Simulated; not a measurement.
# In2Te3 (model structure): convergence and level of theory in optics

How far do the settings move the optical read-outs of In2Te3 (model structure)? The structure is a model built here, which may or may not match a known phase.

Method: DFT, PBE, plane-wave PAW, default files, scalar-relativistic, independent-particle optical response without local fields.

Report form: the programs' logs are mostly left out.

**1. Starting point**

The cell holds 5 atoms: 3 Te and 2 In. Its edges and angles: a = 4.276 Å, b = 4.275 Å, c = 37.534 Å, α = 90.0°, β = 90.0°, γ = 60.0°. All Se replaced by Te in a single layer of In2Se3. Vacuum lies along c. The height across the vacuum is the one that the program set for its solve, not the one typed.

**2. Relaxation**

Spectra hang on bond lengths, so the cell is first brought to its minimum.

This step: DFT, PBE, plane-wave PAW, default files, scalar-relativistic, relaxation.

Contents of input.yaml:

```yaml
crystal:
  lattice:
    - [4.27569559, 0.0, 0.0]
    - [2.13584183, 3.70369604, 0.0]
    - [0.0, 0.0, 22.38511104]
  atoms:
    - { symbol: Te, position: [0.6664557, 0.66659413, 0.65338251] }
    - { symbol: Te, position: [0.99876171, 0.99970016, 0.34661749] }
    - { symbol: Te, position: [0.33260871, 0.33314714, 0.5] }
    - { symbol: In, position: [0.0, 0.0, 0.58986681] }
    - { symbol: In, position: [0.66521741, 0.66629429, 0.41013319] }
  periodic: [true, true, false]
kpoints:
  mp_grid: { grid: [7, 7, 1] }
scf:
  occupations: { method: fermi_dirac, width: 0.05 }
hamiltonian:
  xc: pbe
  pseudopotentials: { kind: paw }
output:
  forces: true
  stress: true
relax:
  f_tol: 0.02
  max_steps: 50
  cell: {}
```

Launch:

```
$ dft run input.yaml --threads 4 --pin off --max-ram 8192MiB --backend cpu --events-out ev --progress --plain --runs-dir out
```

Elapsed: 13 s, on 4 threads of AMD EPYC 9R45, shared host; peak memory 1.4 GiB; 51 s of CPU time.

With the open boundary the program solves in a cell lengthened to 37.5 Å along the normal; volumes below are of that cell.

Step by step:

```csv
step,energy less that of the first step (eV),largest force component (eV/Å),volume (Å³)
1,0.0000,0.5410,594.38
2,-0.0344,0.3340,594.20
3,-0.0599,0.0138,593.18
4,-0.0604,0.0141,590.95
5*,-0.0602,0.0141,590.95
```

Relaxation steps marked * repeat the geometry before them on a plane-wave basis chosen anew for their cell, so energy and pressure can jump there.

The run keeps the 2 symmetry operations that it works with, so distortions that break them were not tested.

| cell as run | before | after | change |
| --- | --- | --- | --- |
| a (Å) | 4.276 | 4.264 | -0.3 % |
| b (Å) | 4.275 | 4.263 | -0.3 % |
| γ (°) | 60.03 | 60.02 | -0.0 % |

The atoms that moved most (Å, along periodic axes as changes of fractional coordinates times the final cell, across vacuum about the mean position):

```
atom      dx     dy      dz  length
 Te2   0.002  0.000  -0.119   0.119
 Te1  -0.002  0.000   0.119   0.119
```

Final coordinates:

```cif
data_structure
_symmetry_space_group_name_H-M 'P 1'
_symmetry_Int_Tables_number 1
_cell_length_a 4.2636
_cell_length_b 4.2634
_cell_length_c 37.5339
_cell_angle_alpha 90.000
_cell_angle_beta 90.000
_cell_angle_gamma 60.015
_cell_volume 590.95
loop_
_atom_site_label
_atom_site_type_symbol
_atom_site_fract_x
_atom_site_fract_y
_atom_site_fract_z
_atom_site_occupancy
Te1 Te 0.66602 0.66650 0.39284 1
Te2 Te 0.99919 0.99979 0.20355 1
Te3 Te 0.33261 0.33315 0.29820 1
In4 In 0.99941 0.99986 0.35175 1
In5 In 0.66581 0.66643 0.24464 1
```

The relaxation ends with a largest force component of 0.014 eV/Å.

**3. Spectrum**

The spectrum is a sum over vertical transitions between filled and empty bands at the fixed density, so many empty bands are needed.

This step: DFT, PBE, plane-wave PAW, default files, scalar-relativistic, independent-particle optical response without local fields.

Contents of input.yaml:

```yaml
crystal:
  lattice:
    - [4.2636182864, 0.0005169656, 0.0]
    - [2.1302566506, 3.6930094553, 0.0]
    - [0.0, 0.0, 22.1]
  atoms:
    - { symbol: Te, position: [0.6660229495, 0.6665018708, 0.6607427889] }
    - { symbol: Te, position: [0.9991944625, 0.9997924172, 0.3392572111] }
    - { symbol: Te, position: [0.332608706, 0.333147144, 0.5] }
    - { symbol: In, position: [-0.0005885407, -0.0001392448, 0.5909560733] }
    - { symbol: In, position: [0.6658059527, 0.6664335328, 0.4090439267] }
kpoints:
  mp_grid: { grid: [10, 10, 1] }
scf:
  occupations: { method: fermi_dirac, width: 0.05 }
hamiltonian:
  xc: pbe
  pseudopotentials: { kind: paw }
output:
  optics:
    e_range: [0, 20]
    de: 0.05
    sigma: 0.1
    drude_damping: 0.1
    nscf_kmesh: { grid: [14, 14, 1] }
    bands: { spectra_wanted_up_to: 20 }
```

Elapsed: 3.9 min, on 4 threads; peak memory 5 GiB.

Read-outs, printed or worked out from the files:

```
strongest absorbance peak                           : 3.595 eV
peak absorbance                                     : 26.32 %
bands summed                                        : 167
spectra valid up to                                 : 28.43 eV
program's estimate of the k-sum error in Im epsilon : 0.05 %
electrons in the f-sum                              : 50.24
```

The absorbance of the free sheet, E ∥ x or y has structure finer than the step of the table below, so its rows give means over 0.5 eV, whole bins alone (the curve runs from 0.3 to 20 eV). Peaks (eV: height): 2.40: 22.9, 2.90: 22.7, 3.60: 26.3, 4.50: 22.5, 6.60: 17.7, 18.20: 4.65.

The absorbance of the free sheet, E ∥ x or y by photon energy; means over each step:

photon energy (eV), absorbance of the free sheet, E ∥ x or y (%) and a bar:
```
      1.0        2.4 #
      1.5        5.4 ######
      2.0       14.5 ####################
      2.5       19.2 ############################
      3.0       18.6 ###########################
      3.5       20.7 ##############################
      4.0       16.4 #######################
      4.5       19.1 ###########################
      5.0       18.3 ##########################
      5.5       11.8 ################
      6.0       13.6 ###################
      6.5       16.6 #######################
      7.0       13.0 ##################
      7.5       10.6 ##############
      8.0        8.3 ##########
      8.5        7.7 #########
      9.0        7.2 #########
      9.5        6.5 #######
     10.0        5.5 ######
     10.5        6.2 #######
     11.0        5.3 ######
     11.5        4.5 ####
     12.0        4.0 ####
     12.5        3.4 ###
     13.0        3.1 ##
     13.5        2.5 #
     14.0        2.3 #
     14.5        2.5 #
     15.0        2.4 #
     15.5        2.3 #
     16.0        2.2 #
     16.5        1.9 
     17.0        1.8 
     17.5        2.3 #
     18.0        3.5 ###
     18.5        4.1 ####
     19.0        3.4 ###
     19.5        3.0 ##
```

**4. Open boundary along the normal**

A sheet's results per area should not hang on the cell's height; this step tests that.

input.yaml: that of step 3 with these lines changed.

```diff
@@ -11,2 +11,3 @@
     - { symbol: In, position: [0.6658059527, 0.6664335328, 0.4090439267] }
+  periodic: [true, true, false]
 kpoints:
```

Run time: 14 min. Hardware: 4 threads; peak memory 6.2 GiB.

Numbers from this step:

| Quantity | Value |
| --- | --- |
| bands summed | 227 |
| spectra valid up to | 29.96 eV |
| electrons in the f-sum | 53.90 |

The absorbance of the free sheet has structure finer than the step of the table below, so its rows give means over 0.5 eV, whole bins alone (the curve runs from 0.3 to 20 eV). Peaks (eV: height): base run 2.40: 22.9, 2.90: 22.7, 3.60: 26.3, 4.50: 22.5, 6.60: 17.7, 18.20: 4.65; open boundary along the normal 2.40: 22.9, 2.90: 22.7, 3.60: 26.3, 4.50: 22.5, 6.55: 17.4, 18.20: 4.72.

The runs together. The absorbance of the free sheet by photon energy; means over each step:

```
photon energy (eV)  base run (%)  open boundary along the normal (%)
               1.0          2.36                                2.36
               1.5          5.43                                5.43
               2.0          14.5                                14.5
               2.5          19.2                                19.2
               3.0          18.6                                18.6
               3.5          20.7                                20.7
               4.0          16.4                                16.4
               4.5          19.1                                19.1
               5.0          18.3                                18.2
               5.5          11.8                                11.8
               6.0          13.6                                13.6
               6.5          16.6                                16.6
               7.0          13.0                                13.0
               7.5          10.6                                10.5
               8.0          8.34                                8.58
               8.5          7.74                                7.55
               9.0          7.20                                7.25
               9.5          6.49                                6.50
              10.0          5.49                                5.57
              10.5          6.19                                5.97
              11.0          5.35                                5.44
              11.5          4.54                                4.54
              12.0          4.01                                4.07
              12.5          3.41                                3.42
              13.0          3.14                                3.11
              13.5          2.52                                2.51
              14.0          2.35                                2.32
              14.5          2.48                                2.57
              15.0          2.38                                2.28
              15.5          2.28                                2.25
              16.0          2.18                                2.24
              16.5          1.87                                1.92
              17.0          1.78                                1.76
              17.5          2.32                                2.31
              18.0          3.48                                3.52
              18.5          4.14                                4.08
              19.0          3.44                                3.41
              19.5          2.96                                2.95
```

The strongest peak stays at 3.59 eV, at 3.5 times the base run's time.

**5. Functional PBEsol**

The cell stays as it is, so only the potential changes with the functional.

This step: DFT, PBEsol, plane-wave PAW, default files, scalar-relativistic, independent-particle optical response without local fields.

input.yaml: that of step 4 with these lines changed.

```diff
@@ -11,3 +11,2 @@
     - { symbol: In, position: [0.6658059527, 0.6664335328, 0.4090439267] }
-  periodic: [true, true, false]
 kpoints:
@@ -17,3 +16,3 @@
 hamiltonian:
-  xc: pbe
+  xc: pbesol
   pseudopotentials: { kind: paw }
```

Run time: 3.9 min. Hardware: 4 threads; peak memory 5 GiB; 11 min of CPU time.

Read-outs, printed or worked out from the files:

| Item | Value |
| --- | --- |
| strongest absorbance peak | 3.515 eV |
| peak absorbance | 25.56 % |
| bands summed | 166 |
| spectra valid up to | 28.28 eV |
| electrons in the f-sum | 50.10 |

The absorbance of the free sheet has structure finer than the step of the table below, so its rows give means over 0.5 eV, whole bins alone (the curve runs from 0.3 to 20 eV). Peaks (eV: height): base run 2.40: 22.9, 2.90: 22.7, 3.60: 26.3, 4.50: 22.5, 6.60: 17.7, 18.20: 4.65; functional PBEsol 2.40: 22.9, 2.85: 23.2, 3.50: 25.5, 4.45: 22.2, 6.55: 18.0, 18.10: 4.69.

The runs together. The absorbance of the free sheet by photon energy; means over each step:

```
photon energy (eV)  base run (%)  functional PBEsol (%)
               1.0          2.36                   2.54
               1.5          5.43                   5.76
               2.0          14.5                   14.9
               2.5          19.2                   19.4
               3.0          18.6                   18.6
               3.5          20.7                   21.6
               4.0          16.4                   15.8
               4.5          19.1                   19.2
               5.0          18.3                   17.9
               5.5          11.8                   11.4
               6.0          13.6                   14.4
               6.5          16.6                   16.4
               7.0          13.0                   12.4
               7.5          10.6                   10.2
               8.0          8.34                   8.21
               8.5          7.74                   7.63
               9.0          7.20                   7.04
               9.5          6.49                   6.33
              10.0          5.49                   5.36
              10.5          6.19                   6.01
              11.0          5.35                   5.30
              11.5          4.54                   4.49
              12.0          4.01                   3.94
              12.5          3.41                   3.30
              13.0          3.14                   3.11
              13.5          2.52                   2.49
              14.0          2.35                   2.34
              14.5          2.48                   2.42
              15.0          2.38                   2.39
              15.5          2.28                   2.27
              16.0          2.18                   2.19
              16.5          1.87                   1.76
              17.0          1.78                   1.81
              17.5          2.32                   2.58
              18.0          3.48                   3.92
              18.5          4.14                   4.00
              19.0          3.44                   3.32
              19.5          2.96                   2.88
```

The strongest peak goes from 3.59 to 3.51 eV, at about the same cost.

**6. Sum at the mesh points, 13×13×1**

Without k·p interpolation the sum runs over the mesh points alone, as most programs do it; it is cheaper and noisier.

This step: DFT, PBE, plane-wave PAW, default files, scalar-relativistic, independent-particle optical response without local fields.

input.yaml: that of step 5 with these lines changed.

```diff
@@ -16,3 +16,3 @@
 hamiltonian:
-  xc: pbesol
+  xc: pbe
   pseudopotentials: { kind: paw }
@@ -24,3 +24,4 @@
     drude_damping: 0.1
-    nscf_kmesh: { grid: [14, 14, 1] }
+    nscf_kmesh: { grid: [13, 13, 1] }
+    kdotp_interpolation: "off"
     bands: { spectra_wanted_up_to: 20 }
```

The job ended after 42 s (4 threads; peak memory 4.2 GiB; 2.7 min of CPU time).

This step gave:

* bands summed: 167
* spectra valid up to: 28.48 eV
* electrons in the f-sum: 49.88

The sum runs over mesh points 0.13 Å⁻¹ apart with no interpolation, so peaks are partly noise of the mesh, and the Drude plasma energy, a sum over the Fermi surface, isn't converged.

The absorbance of the free sheet has structure finer than the step of the table below, so its rows give means over 1 eV, whole bins alone (the curve runs from 0.3 to 20 eV). Peaks (eV: height): base run 2.4: 22.9, 2.9: 22.7, 3.6: 26.3, 4.5: 22.5, 6.6: 17.7, 18.2: 4.65; sum at the mesh points, 13×13×1 2.4: 27.7, 2.8: 23.0, 3.5: 28.3, 4.2: 24.3, 4.5: 22.7, 5.0: 20.4, 6.7: 21.5.

The runs together. Table of absorbance of the free sheet by photon energy; means over each step:

```csv
photon energy (eV),base run (%),"sum at the mesh points, 13×13×1 (%)"
1,2.88,2.98
2,14.3,14.3
3,17.8,17.7
4,19.0,18.8
5,17.3,16.7
6,13.6,13.3
7,13.6,13.8
8,8.64,8.77
9,7.18,7.07
10,5.74,5.77
11,5.44,5.40
12,3.96,3.91
13,3.09,3.14
14,2.36,2.38
15,2.39,2.37
16,2.16,2.17
17,1.85,1.83
18,3.44,3.44
19,3.47,3.46
```

**7. Coarser mesh, 6×6×1**

The spectrum is a sum over the zone, so the mesh is the first thing to converge.

input.yaml: that of step 6 with these lines changed.

```diff
@@ -24,4 +24,3 @@
     drude_damping: 0.1
-    nscf_kmesh: { grid: [13, 13, 1] }
-    kdotp_interpolation: "off"
+    nscf_kmesh: { grid: [6, 6, 1] }
     bands: { spectra_wanted_up_to: 20 }
```

Run time: 70 s. Hardware: 4 threads; peak memory 2.4 GiB.

This step gave:

* strongest absorbance peak: 3.595 eV
* peak absorbance: 26.29 %
* spectra valid up to: 28.49 eV
* program's estimate of the k-sum error in Im epsilon: 0.21 %
* electrons in the f-sum: 50.32

The absorbance of the free sheet has structure finer than the step of the table below, so its rows give means over 1 eV, whole bins alone (the curve runs from 0.3 to 20 eV). Peaks (eV: height): base run 2.4: 22.9, 2.9: 22.7, 3.6: 26.3, 4.5: 22.5, 6.6: 17.7, 18.2: 4.65; coarser mesh, 6×6×1 2.4: 22.8, 2.9: 22.6, 3.6: 26.3, 4.5: 22.5, 6.6: 17.7, 18.2: 4.66.

The runs together. The absorbance of the free sheet by photon energy; means over each step:

| photon energy (eV) | base run (%) | coarser mesh, 6×6×1 (%) |
| --- | --- | --- |
| 1 | 2.88 | 2.87 |
| 2 | 14.3 | 14.3 |
| 3 | 17.8 | 17.8 |
| 4 | 19.0 | 19.0 |
| 5 | 17.3 | 17.3 |
| 6 | 13.6 | 13.6 |
| 7 | 13.6 | 13.6 |
| 8 | 8.64 | 8.64 |
| 9 | 7.18 | 7.19 |
| 10 | 5.74 | 5.74 |
| 11 | 5.44 | 5.44 |
| 12 | 3.96 | 3.96 |
| 13 | 3.09 | 3.09 |
| 14 | 2.36 | 2.36 |
| 15 | 2.39 | 2.39 |
| 16 | 2.16 | 2.16 |
| 17 | 1.85 | 1.85 |
| 18 | 3.44 | 3.44 |
| 19 | 3.47 | 3.47 |

The strongest peak stays at 3.59 eV, in 30 % of the base run's time.

**8. Uniaxial strain, x +6.0 %**

Deforming the cell changes overlaps and with them gaps and oscillator strengths.

input.yaml: that of step 7 with these lines changed.

```diff
@@ -2,4 +2,4 @@
   lattice:
-    - [4.2636182864, 0.0005169656, 0.0]
-    - [2.1302566506, 3.6930094553, 0.0]
+    - [4.5194353836, 0.0005169656, 0.0]
+    - [2.2580720497, 3.6930094553, 0.0]
     - [0.0, 0.0, 22.1]
@@ -12,3 +12,3 @@
 kpoints:
-  mp_grid: { grid: [10, 10, 1] }
+  mp_grid: { grid: [9, 10, 1] }
 scf:
@@ -24,3 +24,3 @@
     drude_damping: 0.1
-    nscf_kmesh: { grid: [6, 6, 1] }
+    nscf_kmesh: { grid: [14, 14, 1] }
     bands: { spectra_wanted_up_to: 20 }
```

Run time: 4.3 min. Hardware: 4 threads; peak memory 5.3 GiB; 12 min of CPU time.

This step gave:

| Quantity | Value |
| --- | --- |
| strongest absorbance peak | 3.482 eV |
| peak absorbance | 28.25 % |
| bands summed | 173 |
| spectra valid up to | 28.23 eV |
| program's estimate of the k-sum error in Im epsilon | 0.03 % |
| electrons in the f-sum | 50.21 |

The atoms keep their fractional positions in the strained cell; they aren't relaxed.

The strongest peak goes from 3.59 to 3.48 eV, at about the same cost.

**9. Outcome**

```json
{"strongest absorbance peak": "3.59 eV", "peak absorbance": "26.3 %"}
```

**Reading.** In the base run the highest peak of the absorbance, the carriers’ rise at the lowest energies apart, is 26.3 % of normally incident light, at 3.59 eV (E ∥ x, up to 20 eV). In the base run ε includes the program's bounded estimate of what the bands above those summed add. The carriers' damping of 0.1 eV is typed, not computed; it shapes the response at the lowest energies. Spin-orbit coupling is left out although heavy atoms are present. In the base run the cell is 22.1 Å high, and the in-plane polarisability is (ε − 1) times that height over 4π; a run in another cell uses its own height. The Fermi-Dirac width of 0.05 eV acts as an electron temperature of 580 K in the carriers' term. Besides steps told in other documents, this task had 1 run with a known fault of program or setting; those not told in a step above aren't shown.

[Logs are printed without paths, hosts, clocks, repeated set-up lines and the standing remarks that a program may print on its own settings, such as how far it seeks lower states.]

[Hosts, paths, dates, database ids (printed as entryN), source tags and the programs' standing remarks are cut or masked in the printed files.]
